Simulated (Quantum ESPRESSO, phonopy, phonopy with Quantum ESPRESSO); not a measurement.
# BeS (F-43m): a volume series of phonon spectra, part 8 of 9

Which modes of BeS drive its thermal expansion?

What experiment has found for this phase:
- heat capacity C_P per formula unit 34.2 J/mol/K and bulk modulus 105 GPa near room temperature (given in “High-Throughput Prediction of Finite-Temperature Properties using the Quasi-Harmonic Approximation”, 2016, arXiv:1603.06924)

Quantum ESPRESSO 7.5; DFT PBE+D3(BJ), scalar-relativistic, plane waves, GBRV ultrasoft pseudopotentials.

So far. Step 24 (Phonons, V/V0 1.03): The time given is that of the 2 pw.x runs on displaced cells behind this step. Step 25 (Self-consistent run, V/V0 0.97): The run ends at a pressure of 3.22 GPa.

The database entry behind the starting cell differs from later determinations by our own check (0.1 to 0.3 % short, probably kX units), so it need not match the best structure at ambient conditions.

### 27. Zone-centre response

In a polar crystal the Born charges and ε∞ give the long-range dipole term that a finite supercell misses. They are those of this k-mesh and were not tested on a denser one; where the gap is small they converge slowly, and the LO modes with them.

File ph.in:

```
phonons
 &inputph
    prefix='x',
    outdir='./tmp',
    fildyn='x.dyn',
    tr2_ph=1.0d-18,
    epsil=.true.,
 /
0.000000000 0.000000000 0.000000000
```

File scf.in:

```
 &control
    calculation='scf',
    prefix='x',
    outdir='./tmp',
    pseudo_dir='./pseudo',
    tprnfor=.true.,
    tstress=.true.,
 /
 &system
    ibrav=0,
    nat=2,
    ntyp=2,
    ecutwfc=45.0,
    ecutrho=270.0,
    occupations='fixed',
    nbnd=7,
    vdw_corr='grimme-d3',
    dftd3_version=4,
    dftd3_threebody=.false.,
 /
 &electrons
    conv_thr=1.0d-12,
    mixing_beta=0.7,
    electron_maxstep=100,
 /
ATOMIC_SPECIES
 Be      9.0122  Be.upf
 S      32.0600  S.upf
CELL_PARAMETERS angstrom
     0.000000000    2.384292288    2.384292288
     2.384292288    0.000000000    2.384292288
     2.384292288    2.384292288    0.000000000
ATOMIC_POSITIONS crystal
 Be     0.000000000   0.000000000   0.000000000
 S      0.250000000   0.250000000   0.250000000
K_POINTS automatic
 8 8 8 0 0 0
```

Command:

```sh
$ OMP_NUM_THREADS=1 mpirun -n 8 ph.x -nk 8 -in ph.in > ph.out
```

The program printed:

```text
[banner, memory and clock lines left out]
Program PHONON v.7.5

     ./tmp/x.save/

     IMPORTANT: XC functional enforced from input :
     Exchange-correlation= PBE
                           (   1   4   3   4   0   0   0)
     Any further DFT definition will be discarded
     Please, verify this is what you really want

     G-vector sticks info

     Reading collected, re-writing distributed wavefunctions in ./tmp/

     Number and degeneracy of irreps per q-point
       N         xq(1)         xq(2)         xq(3)   N irreps
[...]
freq (    1) =      -0.149150 [THz] =      -4.975103 [cm-1]
     freq (    2) =      -0.149150 [THz] =      -4.975103 [cm-1]
     freq (    3) =      -0.149150 [THz] =      -4.975103 [cm-1]
     freq (    4) =      18.436883 [THz] =     614.988236 [cm-1]
     freq (    5) =      18.436883 [THz] =     614.988236 [cm-1]
     freq (    6) =      18.436883 [THz] =     614.988236 [cm-1]
 **************************************************************************

     Mode symmetry, T_d (-43m)  point group:

     freq (   1-   3) =         -5.0  [cm-1]   --> T_2  G_15 P_4   I+R
     freq (   4-   6) =        615.0  [cm-1]   --> T_2  G_15 P_4   I+R
```

Run time: 23 s. Hardware: 8 MPI ranks of Arm Neoverse V1, shared host; 3 min of CPU time.

The Born charges sum to zero within 0.0017 e; the rest is removed before use. Acoustic frequencies in this log differ from zero by the error of the sum rule, which ph.x does not impose.

### 28. Forces on a displaced cell

One atom (for the harmonic constants) or a pair of atoms (for the cubic ones) is moved by a few hundredths of an ångström; the forces on all atoms give a column of force constants. The threshold is tight because the forces are small.

System of this step: BeS. Symmetry: Cm, No. 8, monoclinic system. The conventional cell has a = 11.681 Å, b = 6.744 Å, c = 6.744 Å, α = 90.00°, β = 125.26°, γ = 90.00°. Be has 4 S at 2.05 to 2.08 Å nearest. Nearest to Be lie 4 S at 2.06 Å. Be has 4 S at 2.06 Å nearest. Nearest to Be lie 4 S at 2.06 Å. Farther neighbours and most contacts between anions are not listed.

File disp-00001.in:

```
 &control
    calculation='scf',
    prefix='x',
    outdir='./tmp',
    pseudo_dir='./pseudo',
    tprnfor=.true.,
    disk_io='none',
 /
 &system
    ibrav=0,
    nat=16,
    ntyp=2,
    ecutwfc=45.0,
    ecutrho=270.0,
    occupations='fixed',
    nbnd=42,
    vdw_corr='grimme-d3',
    dftd3_version=4,
    dftd3_threebody=.false.,
 /
 &electrons
    conv_thr=1.0d-11,
    mixing_beta=0.7,
    electron_maxstep=100,
 /
ATOMIC_SPECIES
 Be      9.0122  Be.upf
 S      32.0600  S.upf
CELL_PARAMETERS angstrom
     0.000000000    4.768584577    4.768584577
     4.768584577    0.000000000    4.768584577
     4.768584577    4.768584577    0.000000000
ATOMIC_POSITIONS crystal
 Be     0.002965688   0.000000000   0.000000000
 Be     0.500000000   0.000000000   0.000000000
 Be     0.000000000   0.500000000   0.000000000
 Be     0.500000000   0.500000000   0.000000000
 Be     0.000000000   0.000000000   0.500000000
 Be     0.500000000   0.000000000   0.500000000
 Be     0.000000000   0.500000000   0.500000000
 Be     0.500000000   0.500000000   0.500000000
 S      0.125000000   0.125000000   0.125000000
 S      0.625000000   0.125000000   0.125000000
 S      0.125000000   0.625000000   0.125000000
 S      0.625000000   0.625000000   0.125000000
 S      0.125000000   0.125000000   0.625000000
 S      0.625000000   0.125000000   0.625000000
 S      0.125000000   0.625000000   0.625000000
 S      0.625000000   0.625000000   0.625000000
K_POINTS automatic
 3 3 3 0 0 0
```

Command:

```sh
$ OMP_NUM_THREADS=1 mpirun -n 4 pw.x -nk 4 -in disp-00001.in > disp-00001.out
```

The program printed:

```text
[banner, memory and clock lines left out]
Program PWSCF v.7.5

     Message from routine setup:
     using ibrav=0 with symmetry is DISCOURAGED, use correct ibrav instead

     G-vector sticks info

     bravais-lattice index     =            0
     lattice parameter (alat)  =      12.7439  a.u.
     unit-cell volume          =    1463.5079 (a.u.)^3
     number of atoms/cell      =           16
     number of atomic types    =            2
     number of electrons       =        80.00
[...]
atom    1 type  1   force =    -0.00027464   -0.00604480   -0.00604480
     atom    2 type  1   force =     0.00000442    0.00082143    0.00082143
     atom    3 type  1   force =     0.00039453   -0.00055754    0.00042998
[...]
atom   15 type  2   force =    -0.00001648   -0.00000710   -0.00000710
     atom   16 type  2   force =     0.00001782   -0.00000674   -0.00000674

     Total force =     0.010304     Total SCF correction =     0.000001
     Message from routine punch:
     Nothing written, as per user request (disk_io='none')
[key lines of the parts left out:]
!    total energy              =    -420.36463608 Ry
convergence has been achieved in  14 iterations
```

The job ended after 62 s (4 MPI ranks; 4.2 min of CPU time).

### 29. Phonons, V/V0 0.97

This step: DFT PBE+D3(BJ), scalar-relativistic, plane waves, GBRV ultrasoft pseudopotentials (phonopy with Quantum ESPRESSO 4.10.0 / 7.5).

The job ended after 64 s (8 threads).

No mode is imaginary beyond numerical noise along the path. The highest zone-centre mode (no LO–TO term) moved by +4.4 % for a volume change of -3.0 %.

The time given is that of the 2 pw.x runs on displaced cells behind this step.

### 30. Self-consistent run, V/V0 1.05

A tight ground state at this cell gives the energy of this member; its pressure is the stress at this cutoff, which can carry an offset from the finite basis.

This step: DFT PBE+D3(BJ), scalar-relativistic, plane waves, GBRV ultrasoft pseudopotentials (Quantum ESPRESSO 7.5).

System of this step: BeS. The structure is cubic, space group F-43m (No. 216). Conventional cell: a = 4.896 Å, b = 4.896 Å, c = 4.896 Å, α = 90.00°, β = 90.00°, γ = 90.00°. Be has 4 S at 2.12 Å nearest. Nearest to S lie 4 Be at 2.12 Å. Farther neighbours and most contacts between anions are not listed.

scf.in, as its differences from that of step 27:

```diff
@@ -29,5 +29,5 @@
 CELL_PARAMETERS angstrom
-     0.000000000    2.384292288    2.384292288
-     2.384292288    0.000000000    2.384292288
-     2.384292288    2.384292288    0.000000000
+     0.000000000    2.448116132    2.448116132
+     2.448116132    0.000000000    2.448116132
+     2.448116132    2.448116132    0.000000000
 ATOMIC_POSITIONS crystal
```

Command:

```sh
$ OMP_NUM_THREADS=1 mpirun -n 8 pw.x -nk 8 -in scf.in > scf.out
```

The program printed:

```text
[banner, memory and clock lines left out]
Program PWSCF v.7.5

     Message from routine setup:
     using ibrav=0 with symmetry is DISCOURAGED, use correct ibrav instead

     G-vector sticks info

     bravais-lattice index     =            0
     lattice parameter (alat)  =       6.5425  a.u.
     unit-cell volume          =     198.0262 (a.u.)^3
     number of atoms/cell      =            2
     number of atomic types    =            2
     number of electrons       =        10.00
[...]
atom    2 type  2   force =    -0.00000000   -0.00000000    0.00000000

     Total force =     0.000000     Total SCF correction =     0.000000

     Computing stress (Cartesian axis) and pressure

          total   stress  (Ry/bohr**3)                   (kbar)     P=      -44.57
  -0.00030297   0.00000000   0.00000000          -44.57        0.00        0.00
   0.00000000  -0.00030297   0.00000000            0.00      -44.57        0.00
   0.00000000   0.00000000  -0.00030297            0.00        0.00      -44.57

     XML data file, charge density, pseudopotentials, collected wavefunctions
[key lines of the parts left out:]
!    total energy              =     -52.54496558 Ry
convergence has been achieved in  12 iterations
```

Run time: 2.4 s. Hardware: 8 MPI ranks; 18 s of CPU time.

The run ends at a pressure of -4.46 GPa.

### 31. Ph1.050 field d3hess

File d3hess.in:

```
 &input
    prefix='x',
    outdir='./tmp',
    step=0.001,
 /
```

Command:

```sh
$ d3hess.x -in d3hess.in > d3hess.out
```

The program printed:

```text
[banner, memory and clock lines left out]
Program d3hess v.7.5

     ./tmp/x.save/

     IMPORTANT: XC functional enforced from input :
     Exchange-correlation= PBE
                           (   1   4   3   4   0   0   0)
     Any further DFT definition will be discarded
     Please, verify this is what you really want

     G-vector sticks info

     Differentiation step:           0.001000000000
     DFT-D3 version:    4
     DFT-D3 threebody: F
     Using a general (and memory consuming) algorithm for any q

 |G(force)| =   1.0218183248089877E-002  supercell gradient
[...]
|H(unit cell)| =   2.0428975219704232E-007
[...]
|H(unit cell)| =   2.0428975221036888E-007
     Displacement step:    2   3  -1

 |G(force)| =   1.0218768106496915E-002  supercell gradient
 |G(force)| =   9.8902145078246195E-008  supercell gradient for atoms in the unit cell
 |G(force)| =   9.8902145078246195E-008  unit cell gradient
     Displacement step:    2   3   1

 |G(force)| =   1.0217789381507828E-002  supercell gradient
 |G(force)| =   1.1184756518775903E-007  supercell gradient for atoms in the unit cell
 |G(force)| =   1.1184756518775903E-007  unit cell gradient
 |H(unit cell)| =   2.0428975220589726E-007

     Writing Hessian on file: ./tmp/x.hess
```

Wall time 2.1 s (1 thread).

### 32. Cost and result by level

### 33. Zone-centre response

In a polar crystal the Born charges and ε∞ give the long-range dipole term that a finite supercell misses. They are those of this k-mesh and were not tested on a denser one; where the gap is small they converge slowly, and the LO modes with them.

ph.in is that of step 27.

scf.in is that of step 30.

Command:

```sh
$ OMP_NUM_THREADS=1 mpirun -n 8 ph.x -nk 8 -in ph.in > ph.out
```

The program printed:

```text
[banner, memory and clock lines left out]
Program PHONON v.7.5

     ./tmp/x.save/

     IMPORTANT: XC functional enforced from input :
     Exchange-correlation= PBE
                           (   1   4   3   4   0   0   0)
     Any further DFT definition will be discarded
     Please, verify this is what you really want

     G-vector sticks info

     Reading collected, re-writing distributed wavefunctions in ./tmp/

     Number and degeneracy of irreps per q-point
       N         xq(1)         xq(2)         xq(3)   N irreps
[...]
freq (    1) =      -0.592959 [THz] =     -19.778977 [cm-1]
     freq (    2) =      -0.592959 [THz] =     -19.778977 [cm-1]
     freq (    3) =      -0.592959 [THz] =     -19.778977 [cm-1]
     freq (    4) =      16.419975 [THz] =     547.711408 [cm-1]
     freq (    5) =      16.419975 [THz] =     547.711408 [cm-1]
     freq (    6) =      16.419975 [THz] =     547.711408 [cm-1]
 **************************************************************************

     Mode symmetry, T_d (-43m)  point group:

     freq (   1-   3) =        -19.8  [cm-1]   --> T_2  G_15 P_4   I+R
     freq (   4-   6) =        547.7  [cm-1]   --> T_2  G_15 P_4   I+R
```

Run time: 25 s. Hardware: 8 MPI ranks.

ε∞:

```
5.25 0.00 0.00
0.00 5.25 0.00
0.00 0.00 5.25
```

The Born charges sum to zero within 0.0026 e; the rest is removed before use. Acoustic frequencies in this log differ from zero by the error of the sum rule, which ph.x does not impose.

### 34. A displaced supercell

One atom (for the harmonic constants) or a pair of atoms (for the cubic ones) is moved by a few hundredths of an ångström; the forces on all atoms give a column of force constants. The threshold is tight because the forces are small.

System of this step: BeS. Symmetry: Cm, No. 8, monoclinic system. Conventional cell: a = 11.993 Å, b = 6.924 Å, c = 6.924 Å, α = 90.00°, β = 125.26°, γ = 90.00°. Nearest to Be lie 4 S at 2.10 to 2.14 Å. Nearest to Be lie 4 S at 2.12 Å. Be has 4 S at 2.12 Å nearest. Be has 4 S at 2.12 Å nearest. Farther neighbours and most contacts between anions are not listed.

disp-00001.in, as its differences from that of step 28:

```diff
@@ -29,7 +29,7 @@
 CELL_PARAMETERS angstrom
-     0.000000000    4.768584577    4.768584577
-     4.768584577    0.000000000    4.768584577
-     4.768584577    4.768584577    0.000000000
+     0.000000000    4.896232264    4.896232264
+     4.896232264    0.000000000    4.896232264
+     4.896232264    4.896232264    0.000000000
 ATOMIC_POSITIONS crystal
- Be     0.002965688   0.000000000   0.000000000
+ Be     0.002888371   0.000000000   0.000000000
  Be     0.500000000   0.000000000   0.000000000
```

Command:

```sh
$ OMP_NUM_THREADS=1 mpirun -n 4 pw.x -nk 4 -in disp-00001.in > disp-00001.out
```

The program printed:

```text
[banner, memory and clock lines left out]
Program PWSCF v.7.5

     Message from routine setup:
     using ibrav=0 with symmetry is DISCOURAGED, use correct ibrav instead

     G-vector sticks info

     bravais-lattice index     =            0
     lattice parameter (alat)  =      13.0851  a.u.
     unit-cell volume          =    1584.2096 (a.u.)^3
     number of atoms/cell      =           16
     number of atomic types    =            2
     number of electrons       =        80.00
[...]
atom    1 type  1   force =    -0.00020783   -0.00486962   -0.00486962
     atom    2 type  1   force =     0.00000403    0.00079352    0.00079352
     atom    3 type  1   force =     0.00038497   -0.00055209    0.00041102
[...]
atom   15 type  2   force =    -0.00001645   -0.00000579   -0.00000579
     atom   16 type  2   force =     0.00001684   -0.00000572   -0.00000572

     Total force =     0.008173     Total SCF correction =     0.000004
     Message from routine punch:
     Nothing written, as per user request (disk_io='none')
[key lines of the parts left out:]
!    total energy              =    -420.35813552 Ry
convergence has been achieved in  14 iterations
```

Wall time 67 s (4 MPI ranks); 4.4 min of CPU time.

### 35. Phonons, V/V0 1.05

This step: DFT PBE+D3(BJ), scalar-relativistic, plane waves, GBRV ultrasoft pseudopotentials (phonopy with Quantum ESPRESSO 4.10.0 / 7.5).

The job ended after 67 s (8 threads; 8.9 min of CPU time).

No mode is imaginary beyond numerical noise along the path. The highest zone-centre mode (no LO–TO term) moved by -6.9 % for a volume change of +5.0 %.

The time given is that of the 2 pw.x runs on displaced cells behind this step.

### 36. Mode Grüneisen parameters

This step: DFT PBE+D3(BJ), scalar-relativistic, plane waves, GBRV ultrasoft pseudopotentials (phonopy 4.10.0).

Numbers from this step:

```
share of modes with a negative Grüneisen parameter : 0.195
```

Mean Grüneisen, by row:

| T (K) | heat-capacity-weighted mean | root mean square |
| --- | --- | --- |
| 50 | -0.02 | 0.304 |
| 100 | 0.171 | 0.522 |
| 200 | 0.564 | 0.898 |
| 300 | 0.727 | 1.021 |
| 500 | 0.825 | 1.089 |
| 800 | 0.86 | 1.113 |

The mean mode Grueneisen parameter by wavenumber:

| wavenumber (cm⁻¹) | mean mode Grueneisen parameter |
| --- | --- |
| 11 | - |
| 34 | -0.159 |
| 80 | -0.0249 |
| 102 | -0.0678 |
| 148 | -0.0562 |
| 171 | -0.106 |
| 193 | -0.0468 |
| 239 | 0.138 |
| 262 | 0.291 |
| 284 | 0.378 |
| 330 | 0.957 |
| 353 | 0.992 |
| 398 | - |
| 421 | - |
| 444 | - |
| 489 | - |
| 512 | - |
| 535 | 1.85 |
| 580 | 1.52 |
| 603 | 1.4 |
| 648 | 1.09 |
| 671 | 1.01 |

(Part 8 of 9 ends here.)

[Logs are printed without paths, hosts, clocks, repeated set-up lines and the standing remarks that a program may print on its own settings, such as how far it seeks lower states.]

[Hosts, paths, dates, database ids (printed as entryN), source tags and the programs' standing remarks are cut or masked in the printed files.]

[A step with changed settings may run another functional than the one named; its input shows which.]

[Of the runs on displaced cells, only some may be shown.]
